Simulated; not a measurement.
# LiF (Fm-3m): In_Li, q = +2

How does the lattice of LiF (Fm-3m) respond to In_Li at charge +2, and which states lie at the filling edge? The model is a cell of 54 host atoms with 1 Li taken out and 1 In put in.

Calculated with an electronic-structure code; plane-wave PAW DFT, PBEsol; relaxation and single points of a defect supercell at fixed charge in a uniform background.

## Step 1: The structure

The cell holds 54 atoms: 26 Li, 27 F and 1 In. Cell: a = 8.499 Å, b = 8.499 Å, c = 8.499 Å, α = 60.0°, β = 60.0°, γ = 60.0°. It derives from LiF (space group Fm-3m). Nearest the centre at fractional (0.667, 0.667, 0.333): In51 at 0.00 Å, F28 at 2.00 Å, F34 at 2.00 Å, F32 at 2.00 Å, F44 at 2.00 Å, F46 at 2.00 Å, F50 at 2.00 Å, Li13 at 2.83 Å. The cell carries charge +2.

As a file:

```xyz
54
Lattice="0.0000 6.0099 6.0099 6.0099 0.0000 6.0099 6.0099 6.0099 0.0000" Properties=species:S:1:pos:R:3 pbc="T T T"
Li    0.0000    0.0000    0.0000
F     2.0033    2.0033    2.0033
Li    2.0033    2.0033    0.0000
F     4.0066    4.0066    2.0033
Li    4.0066    4.0066    0.0000
F     6.0099    6.0099    2.0033
Li    2.0033    0.0000    2.0033
F     4.0066    2.0033    4.0066
Li    4.0066    2.0033    2.0033
F     6.0099    4.0066    4.0066
Li    6.0099    4.0066    2.0033
F     8.0132    6.0099    4.0066
Li    4.0066    0.0000    4.0066
F     6.0099    2.0033    6.0099
Li    6.0099    2.0033    4.0066
F     8.0132    4.0066    6.0099
Li    8.0132    4.0066    4.0066
F    10.0165    6.0099    6.0099
Li    0.0000    2.0033    2.0033
F     2.0033    4.0066    4.0066
Li    2.0033    4.0066    2.0033
F     4.0066    6.0099    4.0066
Li    4.0066    6.0099    2.0033
F     6.0099    8.0132    4.0066
Li    2.0033    2.0033    4.0066
F     4.0066    4.0066    6.0099
Li    4.0066    4.0066    4.0066
F     6.0099    6.0099    6.0099
Li    6.0099    6.0099    4.0066
F     8.0132    8.0132    6.0099
Li    4.0066    2.0033    6.0099
F     6.0099    4.0066    8.0132
Li    6.0099    4.0066    6.0099
F     8.0132    6.0099    8.0132
Li    8.0132    6.0099    6.0099
F    10.0165    8.0132    8.0132
Li    0.0000    4.0066    4.0066
F     2.0033    6.0099    6.0099
Li    2.0033    6.0099    4.0066
F     4.0066    8.0132    6.0099
Li    4.0066    8.0132    4.0066
F     6.0099   10.0165    6.0099
Li    2.0033    4.0066    6.0099
F     4.0066    6.0099    8.0132
Li    4.0066    6.0099    6.0099
F     6.0099    8.0132    8.0132
Li    6.0099    8.0132    6.0099
F     8.0132   10.0165    8.0132
Li    4.0066    4.0066    8.0132
F     6.0099    6.0099   10.0165
In    6.0099    6.0099    8.0132
F     8.0132    8.0132   10.0165
Li    8.0132    8.0132    8.0132
F    10.0165   10.0165   10.0165
```

Known beforehand: the electronic dielectric constant, 2.09, and the static one, 9.46, from a response run on this crystal (DFPT, PBEsol) at that run's own cell.

The cell's shortest repeat is 8.5 Å.

## Step 2: Relaxing the atoms, PBEsol

Each atom starts 0.05 Å or so off its site in a random direction: a symmetric start keeps its symmetry, and would miss off-centre moves and Jahn–Teller distortions. Forces are taken at one point at (¼, ¼, ¼). The cell holds 2 electrons fewer than the neutral one, with a uniform background that keeps it neutral on the whole.

The input, qp2.relax/input.yaml:

```yaml
crystal:
  lattice:
    - [0.0, 2.00329385, 2.00329385]
    - [2.00329385, 0.0, 2.00329385]
    - [2.00329385, 2.00329385, 0.0]
  atoms:
    - { symbol: Li, position: [0.0, 0.0, 0.0] }
    - { symbol: F, position: [0.5, 0.5, 0.5] }
  supercell: [3, 3, 3]
  defects: [{ substitution: { at: 50, symbol: In } }]
total_charge: 2
basis:
  ecutwfc: 420
  xc_grid: 2
hamiltonian:
  xc: pbesol
  pseudopotentials: { kind: paw, paw: { folder: soft_1 }, xc_functional: pbe }
kpoints:
  mp_grid: { grid: [1, 1, 1], shift: [0.25, 0.25, 0.25] }
scf:
  occupations: { method: fixed }
  max_iter: 100
output:
  forces: true
  charged_corrections: { epsilon: 2.09, static_epsilon: 9.46 }
relax:
  f_tol: 0.02
  max_steps: 80
  random_displacement: { amplitude: 0.05, seed: 7813 }
checkpoint:
  write: "../qp2.relax.run"
  compress: false
  write_wavefunctions: true
  write_every: 100000
```

On the command line:

```
> dft run input.yaml --threads 4 --pin off --max-ram 7536MiB --backend cpu --events-out ev --progress --plain --runs-dir out
```

Numbers of over 12 decimals in the logs are rounded to 6 here.

Output:

```text
[... repeated set-up lines and file paths are left out, and long positions are rounded to six places ...]
Engine: dft, aarch64-unknown-linux-gnu
Pseudopotentials: kind: paw
Pseudopotential: Li, paw, valence charge 3, recommended cutoff 420 eV (normal), soft_1/Li.paw
Pseudopotential: F, paw, valence charge 7, recommended cutoff 420 eV (normal), soft_1/F.paw
Pseudopotential: In, paw, valence charge 13, recommended cutoff 420 eV (normal), soft_1/In.paw
Functional definition: PBEsol
  exchange = pbesol_x
  correlation = pbesol_c
Crystal: 54 atoms, lattice volume = 434.138 Å³
Basis set: ecut = 420 eV, 8441 PW (Γ), exchange–correlation on 120×120×120 points (8 copies of the dense FFT grid, shifted against one another)
Bands: 193, of which v1, the nominal top of the filled ones, is band 139 counted from 1 (138 counted from 0)
Symmetry: 1 space group operations
k-points: 1
Non-local potential: Li, projectors of the file, l = 0: 3, l = 1: 2, l = 2: 1
Non-local potential: F, projectors of the file, l = 0: 2, l = 1: 2, l = 2: 1
Non-local potential: In, projectors of the file, l = 0: 2, l = 1: 2, l = 2: 2, l = 3: 1
PAW form: soft (Blöchl's): semilocal exchange-correlation on the pseudo side does not see the compensation charge
PAW frozen core: F, regenerated for the run's functional, and the local potential with it (the file was generated under x = pbe(κ = 0.804, μ = 0.219515), c = pbe(β = 0.066725))
PAW frozen core: In, regenerated for the run's functional, and the local potential with it (the file was generated under x = pbe(κ = 0.804, μ = 0.219515), c = pbe(β = 0.066725))
PAW one-centre angular grid: Li, 110 points (default); XC on 64 Gauss nodes
PAW one-centre angular grid: F, 110 points (default); XC on 64 Gauss nodes
PAW one-centre angular grid: In, 590 points (default); XC on 64 Gauss nodes
Initial density: superposition of atomic densities (chi_scale 0.1, normalization cell, long waves kept (reshape's long-wave potential 0.49 eV rms))
Initial wavefunctions: pseudopotential atomic-orbital guess
Functional: x = pbesol(κ = 0.804, μ = 0.123457), c = pbesol(β = 0.046)
SCF iter   1: F=—  HF=-32505.817198 eV  |F-HF|=—  |Δ(HF+E_count)|=         —  Δρ=7.50e-2  dr2=1.63e1  ethr=3.10e-3  ⟨swp⟩=5.0  Hψ=636  notcnv=0  defer=50
preconditioner: auto → Resta (q_TF=auto, 2.533 Å⁻¹)  ε∞=2.8  [insulator: Δε(μ)=4.558 eV  Ē_g=20.125 eV  n_scr=112 (ndim 8)  ℏωp=26.8 eV  f_vac=0.000  ε∞_Penn≈2.8]
SCF iter   2: F=—  HF=-32504.474826 eV  |F-HF|=—  |Δ(HF+E_count)|=    1.34e0  Δρ=3.83e-2  dr2=3.81e0  ethr=3.10e-3  ⟨swp⟩=3.0  Hψ=295  notcnv=0  defer=50
SCF iter   3: F=—  HF=-32504.823918 eV  |F-HF|=—  |Δ(HF+E_count)|=   3.49e-1  Δρ=1.50e-2  dr2=6.08e-1  ethr=1.37e-3  ⟨swp⟩=3.0  Hψ=261  notcnv=0  defer=50
SCF iter   4: F=—  HF=-32504.753125 eV  |F-HF|=—  |Δ(HF+E_count)|=   7.08e-2  Δρ=2.87e-3  dr2=2.92e-2  ethr=2.19e-4  ⟨swp⟩=2.0  Hψ=316  notcnv=0  defer=51
SCF iter   5: F=—  HF=-32504.766445 eV  |F-HF|=—  |Δ(HF+E_count)|=   1.33e-2  Δρ=8.26e-4  dr2=2.12e-3  ethr=1.05e-5  ⟨swp⟩=2.0  Hψ=257  notcnv=0  defer=52
SCF iter   6: F=—  HF=-32504.769005 eV  |F-HF|=—  |Δ(HF+E_count)|=   2.56e-3  Δρ=6.45e-4  dr2=9.38e-4  ethr=7.62e-7  ⟨swp⟩=2.0  Hψ=258  notcnv=0  defer=52
SCF iter   7: F=—  HF=-32504.768786 eV  |F-HF|=—  |Δ(HF+E_count)|=   2.19e-4  Δρ=6.18e-5  dr2=1.43e-5  ethr=3.37e-7  ⟨swp⟩=2.0  Hψ=257  notcnv=0  defer=52
SCF iter   8: F=-32504.768796 eV  HF=-32504.768798 eV  |F-HF|=2.03e-6  |Δ(HF+E_count)|=   1.23e-5  Δρ=3.16e-5  dr2=2.69e-6  ethr=3.60e-9  ⟨swp⟩=4.0  Hψ=487  notcnv=0
SCF 1 converged in 8 iterations: F = -32504.768796 eV  dr2 = 2.69e-6
  greatest PAW one-centre occupation: 1.000 electrons in one spin orbital (limit 2), on the Li atom at site 20 (counted from 0), in its partial waves of l = 0
relax step   1: F+E_penalty+E_count = -32504.76879641 eV  Δ(F+E_penalty+E_count) = +0.000e0 eV  max|allowed force component| = 1.474e0 eV/Å  Δτ_max = 0.0000 Å  (8 SCF iters, dr2 threshold 1.00e-5 eV, accepted)
[... the SCF cycles and remarks between the steps are left out from here to the last step ...]
relax step   2: F+E_penalty+E_count = -32506.00990185 eV  Δ(F+E_penalty+E_count) = -1.241e0 eV  max|allowed force component| = 5.915e-1 eV/Å  Δτ_max = 0.0925 Å  (6 SCF iters, dr2 threshold 1.00e-4 eV, accepted)
relax step   3: F+E_penalty+E_count = -32506.46718486 eV  Δ(F+E_penalty+E_count) = -4.573e-1 eV  max|allowed force component| = 8.462e-2 eV/Å  Δτ_max = 0.1097 Å  (7 SCF iters, dr2 threshold 2.19e-5 eV, accepted)
relax step   4: F+E_penalty+E_count = -32506.47852044 eV  Δ(F+E_penalty+E_count) = -1.134e-2 eV  max|allowed force component| = 1.379e-2 eV/Å  Δτ_max = 0.0171 Å  (6 SCF iters, dr2 threshold 4.48e-7 eV, accepted)
iter 1 solved again at ethr=9.87e-11 eV; its pass at ethr=3.10e-3 eV (dr2=2.74e-7 eV) is discarded
SCF iter   1: F=—  HF=-32506.478627 eV  |F-HF|=—  |Δ(HF+E_count)|=         —  Δρ=1.11e-5  dr2=2.73e-7  ethr=9.87e-11  ⟨swp⟩=1.0  Hψ=460  notcnv=0  defer=49
SCF iter   2: F=—  HF=-32506.478521 eV  |F-HF|=—  |Δ(HF+E_count)|=   1.07e-4  Δρ=2.76e-6  dr2=2.37e-8  ethr=3.60e-11  ⟨swp⟩=2.0  Hψ=556  notcnv=0
SCF iter   3: F=-32506.478521 eV  HF=-32506.478521 eV  |F-HF|=6.94e-9  |Δ(HF+E_count)|=   1.09e-8  Δρ=1.53e-6  dr2=8.56e-9  ethr=8.51e-12  ⟨swp⟩=2.0  Hψ=422  notcnv=0
SCF 5 converged in 3 iterations: F = -32506.478521 eV  dr2 = 8.56e-9
relax step   5: F+E_penalty+E_count = -32506.47852058 eV  Δ(F+E_penalty+E_count) = -1.468e-7 eV  max|allowed force component| = 1.381e-2 eV/Å  Δτ_max = 0.0000 Å  (3 SCF iters, accepted)
NSCF: frozen V_eff on 1 k-points
the band table was solved once a step of the walk had ended and its energy, with any forces and stress, was formed, with the checks that follow a solve (917 applications of the Hamiltonian). They found nothing against the state; [...]
SCF converged after 3 iterations
Free energy (F): -32506.478521 eV
Harris-Foulkes:  -32506.478521 eV  (|F-HF|=6.94e-9)
Internal energy: -32506.478521 eV  (E = F + TS)
E sigma→0 (E₀):  -32506.478521 eV
Fermi energy:    1.685258 eV
--- Per-component energies (eV) ---
  E_band       = -3009.623413
  E_kinetic    = 6014.346373
  E_local      = -18364.337449  (includes V_loc(G=0)·N_el)
  E_nonlocal   = 2189.165648
  E_hartree    = 6441.328784
  E_xc         = -2433.712659
  E_vxc        = -3050.903853  (∫ρ·V_xc dr)
  E_paw        = -10084.640830  (= ΣΔE_a)
  E_vpaw       = -2680.577851  (= ΣTr[D̂ρ^β])
  E_aug_tail   = 0.026104  (compensation charges beyond the density's cutoff)
  E_ewald      = -16270.036347
  E_core_change = 1.381855  (= ΣΔE_core)
  E_smearing   = -0.000000  (= −TS)
  E_closure    = -0.000000  (closes the sum)
  E_deformation_potential = 32.727113  (in the stress; not in F)
  Σ components = -32506.478521   (vs F -32506.478521, Δ=0.00e0)
--- Forces (eV/Å), atoms counted from 1 ---
  atom   1  Li     0.00107562     0.00046566    -0.01075575
  atom   2  F     -0.01018663    -0.00845702     0.00095729
  [... 25 atoms left out ...]
  atom  28  F      0.00197545     0.00265273     0.01067819
  [... 3 atoms left out ...]
  atom  32  F      0.00145103     0.01124580     0.00395577
  [... 1 atom left out ...]
  atom  34  F     -0.01226873    -0.00274133    -0.00166242
  atom  35  Li     0.00353846    -0.00062877    -0.00508243
  [... 8 atoms left out ...]
  atom  44  F      0.01074608     0.00381263     0.00326250
  [... 1 atom left out ...]
  atom  46  F     -0.00218176    -0.01053279    -0.00260888
  atom  47  Li    -0.00030982     0.00363147    -0.00788841
  [... 2 atoms left out ...]
  atom  50  F     -0.00244559    -0.00120473    -0.01173248
  atom  51  In     0.00131375    -0.00210800     0.00051466
  [... 1 atom left out ...]
  atom  53  Li     0.00478372     0.00148244    -0.00139197
  [... 1 atom left out ...]
  max |Σ_I F_I| component: 2.81e-5 eV/Å
--- Charged-cell corrections in eV (Makov–Payne, q = +2.000 e, ε = 9.460) ---
  F (periodic)     = -32506.478521  (uncorrected; the corrections below are reported, never added to it)
  E_corr1          = +1.161237  (monopole, q²α_M/2εL)
  F Makov-Payne    = -32505.317283  (F + E_corr1; no measured alignment; for a localised charge, not one spread in a band: unchecked)
  no potential alignment in this run, which stands beside a crystal: run the host's input off dft write-host-input, and read the two finished runs by dft place-levels (neither reads a slab, a wire or a sheet, whose cell leaves a vacuum)
--- Band table (eV) ---
  k-point 0: bands = ["-38.4150", "-38.3996", "-38.3992", "-38.3989", [... 185 left out ...] "18.7669", "18.7671", "18.7919", "18.8533"]
--- Relaxed structure (5 steps of the walk, 5 accepted, 0 SCFs on fresh bases) ---
  F+E_penalty+E_count = -32506.47852058 eV   max|allowed force component| = 1.381e-2 eV/Å
  atoms:
    - { symbol: Li, position: [0.006089, 0.005141, -0.005637] }
    - { symbol: F, position: [0.167178, 0.166362, 0.165391] }
    [... 25 atoms left out ...]
    - { symbol: F, position: [0.496212, 0.495310, 0.503538] }
    [... 3 atoms left out ...]
    - { symbol: F, position: [0.496142, 0.836619, 0.162263] }
    [... 1 atom left out ...]
    - { symbol: F, position: [0.496947, 0.837291, 0.504276] }
    - { symbol: Li, position: [0.315190, 0.666323, 0.685335] }
    [... 8 atoms left out ...]
    - { symbol: F, position: [0.837466, 0.495361, 0.162182] }
    [... 1 atom left out ...]
    - { symbol: F, position: [0.838273, 0.496039, 0.504147] }
    - { symbol: Li, position: [0.667362, 0.314248, 0.685250] }
    [... 2 atoms left out ...]
    - { symbol: F, position: [0.838203, 0.837331, 0.162879] }
    - { symbol: In, position: [0.667181, 0.666328, 0.333228] }
    [... 1 atom left out ...]
    - { symbol: Li, position: [0.667562, 0.666485, 0.685196] }
    [... 1 atom left out ...]
```

The job ended after 19 s (4 threads of Arm Neoverse V1, shared host; peak memory 0.84 GiB).

Step by step:

```
step  energy less that of the first step (eV)  largest force component (eV/Å)
   1                                   0.0000                          1.4738
   2                                  -1.2411                          0.5915
   3                                  -1.6984                          0.0846
   4                                  -1.7097                          0.0138
   5                                  -1.7097                          0.0138
```

The atoms that moved most (Å, from the sites as typed, ahead of the random displacement, the mean shift of all atoms taken out):

```
atom      dx      dy      dz  length
Li33  -0.002  -0.114  -0.114   0.161
Li53   0.113   0.114   0.003   0.161
Li45  -0.113  -0.003  -0.113   0.160
Li39   0.113   0.003   0.113   0.160
Li49  -0.113  -0.113  -0.003   0.160
Li15   0.003   0.113   0.113   0.160
Li21   0.113  -0.113  -0.001   0.160
Li13  -0.113   0.000   0.113   0.160
```

The largest force component ends at 0.0138 eV/Å, within the tolerance of 0.02 eV/Å. The energy fell by 1.71 eV, counted from the randomly displaced start.

Neighbours of In51 at the end:

```
atom  distance (Å)
 F28         2.055
 F32         2.055
 F34         2.055
 F46         2.055
 F44         2.055
 F50         2.056
Li35         2.992
Li47         2.992
 Li9         2.992
Li21         2.992
Li37         2.993
Li49         2.993
Li13         2.993
Li39         2.993
Li15         2.993
Li45         2.993
```

(Part 1 of 2 ends here.)

[Logs are printed without paths, hosts, clocks, repeated set-up lines and the standing remarks that a program may print on its own settings, such as how far it seeks lower states.]

[Hosts, paths, dates, database ids (printed as entryN), source tags and the programs' standing remarks are cut or masked in the printed files.]

[A defect's name tells the site on which it was built; relaxed atoms can leave that site.]

[For some hosts the program warned that the k-mesh of the response run may be too coarse for force constants and the static dielectric constant; such warnings are not shown here.]
